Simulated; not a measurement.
## Lattice dynamics of GaN (P6_3mc)

Aim: the phonons of GaN (P6_3mc) at a cell relaxed beforehand at this level. After the zone centre comes a 3×3×2 q mesh on a 12×12×8 k mesh.

Calculated with an electronic-structure code; DFT LDA, scalar-relativistic, plane waves, PAW; PAW set soft_1.

**Measured values to reproduce.**

For GaN, wurtzite (literature value used as model input), “Temperature dependent photon emission spectra of free excitons in phonon field of GaN” (2005, arxiv:cond-mat/0501724) quotes earlier work: static dielectric constant (low-frequency dielectric constant, quoted measured value) 8.9 [literature value used as a model input; the paper later calls it measured; direction and …].

“Optical phonon modulation in semiconductors by surface acoustic waves” (2016, arxiv:1601.01883) reports for GaN, wurtzite, by Raman backscattering, 473 nm excitation ((0001) GaN substrate, no acoustic wave, 300 K): Raman mode (E2(high)) 570 cm⁻¹.

The database entry behind the starting cell differs from later determinations by our own check (about 0.3 % short, ideal inner coordinate), so it need not match the best structure at ambient conditions.

## Step 1: The structure

The structure is hexagonal, space group P6_3mc (No. 186). Conventional cell: a = 3.152 Å, b = 3.152 Å, c = 5.138 Å, α = 90.00°, β = 90.00°, γ = 120.00°. Ga has 4 N at 1.93 Å nearest. Nearest to N lie 4 Ga at 1.93 Å. Farther neighbours and most contacts between anions are not listed.

As a file:

```
Ga N
1.0
     3.15165    0.00000    0.00000
    -1.57582    2.72940    0.00000
     0.00000    0.00000    5.13827
Ga N
2 2
Direct
  0.33333 0.66667 0.99930
  0.66667 0.33333 0.49930
  0.33333 0.66667 0.37570
  0.66667 0.33333 0.87570
```

## Step 2: Zone-centre response

The cell comes from relaxations at this level that are not shown. The zone centre comes first: it holds the modes that light can see, as far as symmetry allows. The response to a homogeneous field gives the Born charges and the dielectric tensor.

input.yaml

```yaml
crystal:
  lattice:
    - [3.1516453345, 0.0, 0.0]
    - [-1.5758226673, 2.7294049234, 0.0]
    - [0.0, 0.0, 5.1382747378]
  atoms:
    - { symbol: Ga, position: [0.3333333333, 0.6666666667, -0.0006998036] }
    - { symbol: Ga, position: [0.6666666667, 0.3333333333, 0.4993001964] }
    - { symbol: "N", position: [0.3333333333, 0.6666666667, 0.3756998036] }
    - { symbol: "N", position: [0.6666666667, 0.3333333333, 0.8756998036] }
kpoints:
  mp_grid: { grid: [12, 12, 8] }
hamiltonian:
  xc: lda
  pseudopotentials: { kind: paw, paw: { folder: soft_1 }, xc_functional: pbe }
scf:
  occupations: { method: fixed }
output:
  eigenvalues: true
phonons:
  method: dfpt
  dielectric: true
  rigid_motions: translations
```

Launch:

```
dft run input.yaml --threads 8 --pin off --max-ram 16384MiB --backend cpu --events-out ev --progress --plain --runs-dir out
```

Numbers of over 12 decimals in the logs are rounded to 6 here.

The log of the run:

```text
Engine: dft, x86_64-unknown-linux-gnu
Pseudopotentials: kind: paw
Pseudopotential: Ga, paw, valence charge 13, recommended cutoff 420 eV (normal), soft_1/Ga.paw
Pseudopotential: N, paw, valence charge 5, recommended cutoff 420 eV (normal), soft_1/N.paw
Functional definition: SPW92
  exchange = slater_x
  correlation = pw_c
Crystal: 4 atoms, lattice volume = 44.200 Å³
Basis set: ecut = 420 eV, 845 PW (Γ), exchange–correlation on 48×48×72 points (8 copies of the dense FFT grid, shifted against one another)
Bands: 22, of which v1, the nominal top of the filled ones, is band 18 counted from 1 (17 counted from 0)
Symmetry: 12 space group operations
k-points: 320 of 1152 (irreducible under 2 space group operations, time reversal used)
Non-local potential: Ga, projectors of the file, l = 0: 2, l = 1: 2, l = 2: 3, l = 3: 1
Non-local potential: N, projectors of the file, l = 0: 2, l = 1: 2, l = 2: 1
PAW form: soft (Blöchl's): semilocal exchange-correlation on the pseudo side does not see the compensation charge
PAW frozen core: Ga, regenerated for the run's functional, and the local potential with it (the file was generated under x = pbe(κ = 0.804, μ = 0.219515), c = pbe(β = 0.066725))
PAW frozen core: N, regenerated for the run's functional, and the local potential with it (the file was generated under x = pbe(κ = 0.804, μ = 0.219515), c = pbe(β = 0.066725))
PAW one-centre angular grid: Ga, 590 points (default); XC on 64 Gauss nodes
PAW one-centre angular grid: N, 110 points (default); XC on 64 Gauss nodes
Initial density: superposition of atomic densities (chi_scale 0.1, normalization cell, long waves kept (reshape's long-wave potential 0.00 eV rms))
Initial wavefunctions: pseudopotential atomic-orbital guess
Functional: x = slater, c = lda
SCF iter   1: F=—  HF=-8165.505467 eV  |F-HF|=—  |Δ(HF+E_count)|=         —  Δρ=1.07e-1  dr2=4.48e0  ethr=3.10e-3  ⟨swp⟩=4.0  Hψ=24880  notcnv=0  defer=49
preconditioner: auto → Resta (q_TF=auto, 2.637 Å⁻¹)  ε∞=4.9  [insulator: Δε(μ)=3.003 eV  Ē_g=17.070 eV  n_scr=22 (ndim 8)  ℏωp=33.5 eV  f_vac=0.000  ε∞_Penn≈4.9]
SCF iter   2: F=—  HF=-8164.357758 eV  |F-HF|=—  |Δ(HF+E_count)|=    1.15e0  Δρ=4.52e-2  dr2=5.00e-1  ethr=3.10e-3  ⟨swp⟩=2.0  Hψ=15335  notcnv=0  defer=161
SCF iter   3: F=—  HF=-8164.232624 eV  |F-HF|=—  |Δ(HF+E_count)|=   1.25e-1  Δρ=1.72e-2  dr2=9.83e-2  ethr=1.39e-3  ⟨swp⟩=2.0  Hψ=7718  notcnv=0  defer=634
SCF iter   4: F=—  HF=-8164.199830 eV  |F-HF|=—  |Δ(HF+E_count)|=   3.28e-2  Δρ=2.83e-3  dr2=4.31e-3  ethr=2.73e-4  ⟨swp⟩=3.0  Hψ=13366  notcnv=0  defer=636
SCF iter   5: F=—  HF=-8164.197798 eV  |F-HF|=—  |Δ(HF+E_count)|=   2.03e-3  Δρ=2.46e-3  dr2=1.46e-3  ethr=1.20e-5  ⟨swp⟩=2.2  Hψ=13460  notcnv=0  defer=636
SCF iter   6: F=—  HF=-8164.198082 eV  |F-HF|=—  |Δ(HF+E_count)|=   2.84e-4  Δρ=5.64e-4  dr2=1.07e-4  ethr=4.06e-6  ⟨swp⟩=2.0  Hψ=12068  notcnv=0  defer=636
SCF iter   7: F=—  HF=-8164.198085 eV  |F-HF|=—  |Δ(HF+E_count)|=   2.42e-6  Δρ=8.36e-5  dr2=3.69e-6  ethr=2.99e-7  ⟨swp⟩=2.1  Hψ=10417  notcnv=0
SCF iter   8: F=—  HF=-8164.198085 eV  |F-HF|=—  |Δ(HF+E_count)|=   3.73e-9  Δρ=1.15e-5  dr2=4.70e-8  ethr=1.03e-8  ⟨swp⟩=2.1  Hψ=12009  notcnv=0
SCF iter   9: F=—  HF=-8164.198085 eV  |F-HF|=—  |Δ(HF+E_count)|=   2.19e-8  Δρ=1.20e-6  dr2=6.69e-10  ethr=1.31e-10  ⟨swp⟩=2.6  Hψ=12840  notcnv=0
SCF iter  10: F=-8164.198085 eV  HF=-8164.198085 eV  |F-HF|=1.00e-11  |Δ(HF+E_count)|=  4.73e-11  Δρ=2.87e-7  dr2=2.81e-11  ethr=1.00e-12  ⟨swp⟩=6.2  Hψ=37677  notcnv=0
SCF 1 converged in 10 iterations: F = -8164.198085 eV  dr2 = 2.81e-11
  greatest PAW one-centre occupation: 0.996 electrons in one spin orbital (limit 2), on the Ga atom at site 1 (counted from 0), in its partial waves of l = 2
DFPT response loops at Γ: preconditioner auto → Resta (q_TF=auto, 2.637 Å⁻¹)  ε∞=5.3 (no band partly filled); β = 1.00, the filter's whole step (`scf.mixing.beta` (0.50) is not read by the response loops at its default; to damp them type it under 1.00, their step now; it binds the ground state too); Broyden in place of MSR1
── the response to a field inside a basis, on 12×12×8 k-points: an SCF that follows is theirs, and a resumed run solves both again ──
Bands: 19, of which v1, the nominal top of the filled ones, is band 18 counted from 1 (17 counted from 0)
k-points: 168 of 1152 (irreducible under 4 space group operations, time reversal used)
Initial density: handed on by an earlier stage of this run
Initial wavefunctions: pseudopotential atomic-orbital guess (no wavefunctions were taken with the density)
Eigensolver: Dense (168 Hₖ)
SCF iter   1: F=—  HF=-8164.197888 eV  |F-HF|=—  |Δ(HF+E_count)|=         —  Δρ=4.03e-4  dr2=1.51e-5  ethr=1.00e-1
preconditioner: auto → Resta (q_TF=auto, 2.637 Å⁻¹)  ε∞=6.0  [insulator: Δε(μ)=2.431 eV  Ē_g=15.008 eV  n_scr=22 (ndim 8)  ℏωp=33.5 eV  f_vac=0.006  ε∞_Penn≈6.0]
SCF iter   2: F=—  HF=-8164.197886 eV  |F-HF|=—  |Δ(HF+E_count)|=   1.43e-6  Δρ=2.59e-4  dr2=9.72e-6  ethr=4.18e-8
SCF iter   3: F=—  HF=-8164.197886 eV  |F-HF|=—  |Δ(HF+E_count)|=   6.11e-7  Δρ=4.70e-5  dr2=2.66e-7  ethr=2.70e-8
SCF iter   4: F=-8164.197885 eV  HF=-8164.197884 eV  |F-HF|=4.21e-8  |Δ(HF+E_count)|=   1.16e-6  Δρ=9.17e-6  dr2=2.18e-8  ethr=7.38e-10
SCF 1 converged in 4 iterations: F = -8164.197885 eV  dr2 = 2.18e-8
  greatest PAW one-centre occupation: 0.996 electrons in one spin orbital (limit 2), on the Ga atom at site 0 (counted from 0), in its partial waves of l = 2
DFPT response loops at Γ: preconditioner auto → Resta (q_TF=auto, 2.637 Å⁻¹)  ε∞=5.0 (no band partly filled); β = 1.00, the filter's whole step (`scf.mixing.beta` (0.50) is not read by the response loops at its default; to damp them type it under 1.00, their step now; it binds the ground state too); Broyden in place of MSR1
SCF converged after 10 iterations
Free energy (F): -8164.198085 eV
Harris-Foulkes:  -8164.198085 eV  (|F-HF|=1.00e-11)
Internal energy: -8164.198085 eV  (E = F + TS)
E sigma→0 (E₀):  -8164.198085 eV
Fermi energy:    9.827898 eV
--- Per-component energies (eV) ---
  E_band       = -9.229423
  E_kinetic    = 483.747368
  E_local      = -2787.179235  (includes V_loc(G=0)·N_el)
  E_nonlocal   = -103.462610
  E_hartree    = 1770.395258
  E_xc         = -243.694049
  E_vxc        = -262.891028  (∫ρ·V_xc dr)
  E_paw        = -4078.924126  (= ΣΔE_a)
  E_vpaw       = -880.235829  (= ΣTr[D̂ρ^β])
  E_aug_tail   = 0.001302  (compensation charges beyond the density's cutoff)
  E_ewald      = -3208.699042
  E_core_change = 3.617051  (= ΣΔE_core)
  E_smearing   = -0.000000  (= −TS)
  E_closure    = 0.000000  (closes the sum)
  Σ components = -8164.198085   (vs F -8164.198085, Δ=0.00e0)
--- Band table (eV; the first three rows and the last of 320) ---
  k-point 0: bands = [... 14 lower, 8.7435, 9.7749, 9.8279, 9.8279, 11.9623, 14.2040, 19.0456, 19.7431]
  k-point 1: bands = [... 14 lower, 8.7827, 9.2858, 9.7845, 9.7845, 12.3714, 14.2371, 18.9326, 19.7601]
  k-point 2: bands = [... 14 lower, 8.8954, 8.8954, 9.6622, 9.6622, 13.1156, 14.3156, 18.6507, 19.3608]
  k-point 319: bands = [... 14 lower, 6.2607, 6.2607, 8.0900, 8.0900, 15.7030, 15.7030, 17.8664, 17.8664]
--- Phonons (Γ-DFPT): 4 representative perturbations + reference, on 320 of 1152 k-points (Σ response iterations 12) ---
  k mesh reduced under 2 symmetry operations, with k and −k counted as one. Each operation leaves every solved perturbation unchanged. A smaller set is not considered because the run solves the response to a homogeneous field
  ASR residual: 2.245e-4 → 0.000e0 eV/Å²; symmetrization residual: 1.426e-5 eV/Å²
  ASR residual per site (eV/Å²): 5.33e-5 5.33e-5 2.24e-4 2.24e-4
  Γ frequencies (cm⁻¹): 0.00 0.00 0.00 139.86 139.86 335.92 538.37 560.36 560.36 569.48 569.48 698.06
  ε∞ (high-frequency dielectric tensor):
        5.619366    -0.000000    -0.000000
       -0.000000     5.619366    -0.000000
       -0.000000    -0.000000     5.792744
  ε⁰ (static dielectric tensor: ions relaxed, cell fixed):
        9.683290    -0.000000    -0.000000
       -0.000000     9.683290    -0.000000
       -0.000000    -0.000000    10.672741
  ε⁰ − ε∞ (ionic part):
        4.063924    -0.000000    -0.000000
       -0.000000     4.063924    -0.000000
       -0.000000    -0.000000     4.879997
  softest optical mode at Γ: 139.86 cm⁻¹; the repairs (sum rule, projections) moved no ω² at Γ by more than (2.77 cm⁻¹)²
  Born effective charges Z* (e; rows j = field, columns β = displacement):
    site 0:
         2.58551   -0.00000   -0.00000
        -0.00000    2.58551   -0.00000
        -0.00000   -0.00000    2.72203
    site 1:
         2.58551   -0.00000   -0.00000
        -0.00000    2.58551   -0.00000
        -0.00000   -0.00000    2.72203
    site 2:
        -2.58551    0.00000    0.00000
         0.00000   -2.58551    0.00000
         0.00000    0.00000   -2.72203
    site 3:
        -2.58551    0.00000    0.00000
         0.00000   -2.58551    0.00000
         0.00000    0.00000   -2.72203
  Z* charge neutrality: 2.988e-3 e pre-enforcement
  solved inside a basis spanned on kpoints, on 12×12×8 k-points, its susceptibility summed on 20×20×10: ε∞ is read to err by 1.8e-2, Z* by 1.5e-2 e (field_mesh: kpoints solves on kpoints); Z* is corrected for what the basis lacks
  optical modes at Γ without the LO–TO term, one row a degenerate level:
      ω (cm⁻¹)  modes    IR ((D/Å)²/amu)
        139.86      2             0.0000
        335.92      1             0.0000
        538.37      1            29.3114
        560.36      2            52.8902
        569.48      2             0.0000
        698.06      1             0.0000
  optical modes at Γ + LO–TO along q̂ = [1.0000, 0.0000, 0.0000]:
      ω (cm⁻¹)  modes    IR ((D/Å)²/amu)
        139.86      2             0.0000
        335.92      1             0.0000
        538.37      1            29.3114
        560.36      1            26.4451
        569.48      2             0.0000
        698.06      1             0.0000
        735.59      1            26.4451
  optical modes at Γ + LO–TO along q̂ = [0.0000, 1.0000, 0.0000]:
      ω (cm⁻¹)  modes    IR ((D/Å)²/amu)
        139.86      2             0.0000
        335.92      1             0.0000
        538.37      1            29.3114
        560.36      1            26.4451
        569.48      2             0.0000
        698.06      1             0.0000
        735.59      1            26.4451
  optical modes at Γ + LO–TO along q̂ = [0.0000, 0.0000, 1.0000]:
      ω (cm⁻¹)  modes    IR ((D/Å)²/amu)
        139.86      2             0.0000
        335.92      1             0.0000
        560.36      2            52.8902
        569.48      2             0.0000
        698.06      1             0.0000
        730.76      1            29.3114
```

Elapsed: 46 s, on 8 threads of AMD EPYC 7B13 (Zen 3), shared host; peak memory 1.8 GiB; 5.4 min of CPU time.

Numbers from this step:

- gap on the k-mesh: 2.134 eV
- volume per atom: 11.05 Å³
- sum-rule residual before enforcement: 2.24e-4 eV/Å²
- miss of the charge sum rule: 0.002988 e
- estimated error of the dielectric tensor: 0.01831
- estimated error of the Born charges: 0.01484 e
- point group: 6mm
- highest optical mode at the zone centre (no LO-TO term): 698.1 cm⁻¹
- lowest optical zone-centre mode: 139.9 cm⁻¹
- mean high-frequency dielectric constant: 5.677
- largest Born charge (third of the trace): 2.631 e
- mean static dielectric constant: 10.01
- top of the zone-centre spectrum with the field: 735.6 cm⁻¹

Without the LO-TO term. Patterns of degenerate modes are one choice out of their space. The modes at Γ (shares of kinetic energy by element, %):

```
mode  frequency (cm⁻¹)  symmetry  Ga %  N %
   1               0.0  acoustic    83   17
   2               0.0  acoustic    83   17
   3               0.0  acoustic    83   17
   4             139.9        E2    88   12
   5             139.9        E2    88   12
   6             335.9        B1   100    0
   7             538.4        A1    17   83
   8             560.4        E1    17   83
   9             560.4        E1    17   83
  10             569.5        E2    12   88
  11             569.5        E2    12   88
  12             698.1        B1     0  100
```

Displacements in mode 4 (139.9 cm⁻¹), the largest set to 1:
```
Ga1  1.00 -0.17  0.00
Ga2 -1.00  0.17  0.00
N3  -0.82  0.14  0.00
N4   0.82 -0.14  0.00
```

Displacements in mode 12 (698.1 cm⁻¹), the largest set to 1:
```
Ga1  0.00  0.00 -0.02
Ga2  0.00  0.00  0.02
N3   0.00  0.00  1.00
N4   0.00  0.00 -1.00
```

Optical modes at the zone centre, without and with the macroscopic field of the longitudinal modes; each column is sorted by frequency, so a row need not hold one and the same mode. Modes with and without the field, by row:

```
rank among optical modes  no field (cm⁻¹)  q along (1, 0, 0) (cm⁻¹)  q along (0, 0, 1) (cm⁻¹)
                       1            139.9                     139.9                     139.9
                       2            139.9                     139.9                     139.9
                       3            335.9                     335.9                     335.9
                       4            538.4                     538.4                     560.4
                       5            560.4                     560.4                     560.4
                       6            560.4                     569.5                     569.5
                       7            569.5                     569.5                     569.5
                       8            569.5                     698.1                     698.1
                       9            698.1                     735.6                     730.8
```

Born charge (rows field, columns displacement) (e), principal values of the symmetric part by kind of site:

```
atom  atoms with these values    low  middle   high   mean
 Ga1                        2   2.59    2.59   2.72   2.63
  N3                        2  -2.72   -2.59  -2.59  -2.63
```

In full for N3:

```
-2.59  0.00  0.00
 0.00 -2.59  0.00
 0.00  0.00 -2.72
```

High-frequency dielectric tensor:

```
5.62 0.00 0.00
0.00 5.62 0.00
0.00 0.00 5.79
```

Static dielectric tensor (ions relaxed, fixed cell):

```
 9.68  0.00  0.00
 0.00  9.68  0.00
 0.00  0.00 10.67
```

Transverse modes. Infrared lines, with heights relative to the strongest:

```
position (cm⁻¹)  label  relative intensity
            140     E2                 0.0
            336     B1                 0.0
            538     A1                  55
            560     E1                 100
            570     E2                 0.0
            698     B1                 0.0
```

Before it was imposed, the acoustic sum rule was missed by 2.2e-4 eV/Å² and the charge sum rule by 0.0030 e. Small misses are needed for a sound result but don't prove that mesh and cutoff are converged. The lowest optical mode is real, 140 cm⁻¹.

(Part 1 of 3 ends here.)

[Logs are printed without paths, hosts, clocks, repeated set-up lines and the standing remarks that a program may print on its own settings, such as how far it seeks lower states.]

[Hosts, paths, dates, database ids (printed as entryN), source tags and the programs' standing remarks are cut or masked in the printed files.]
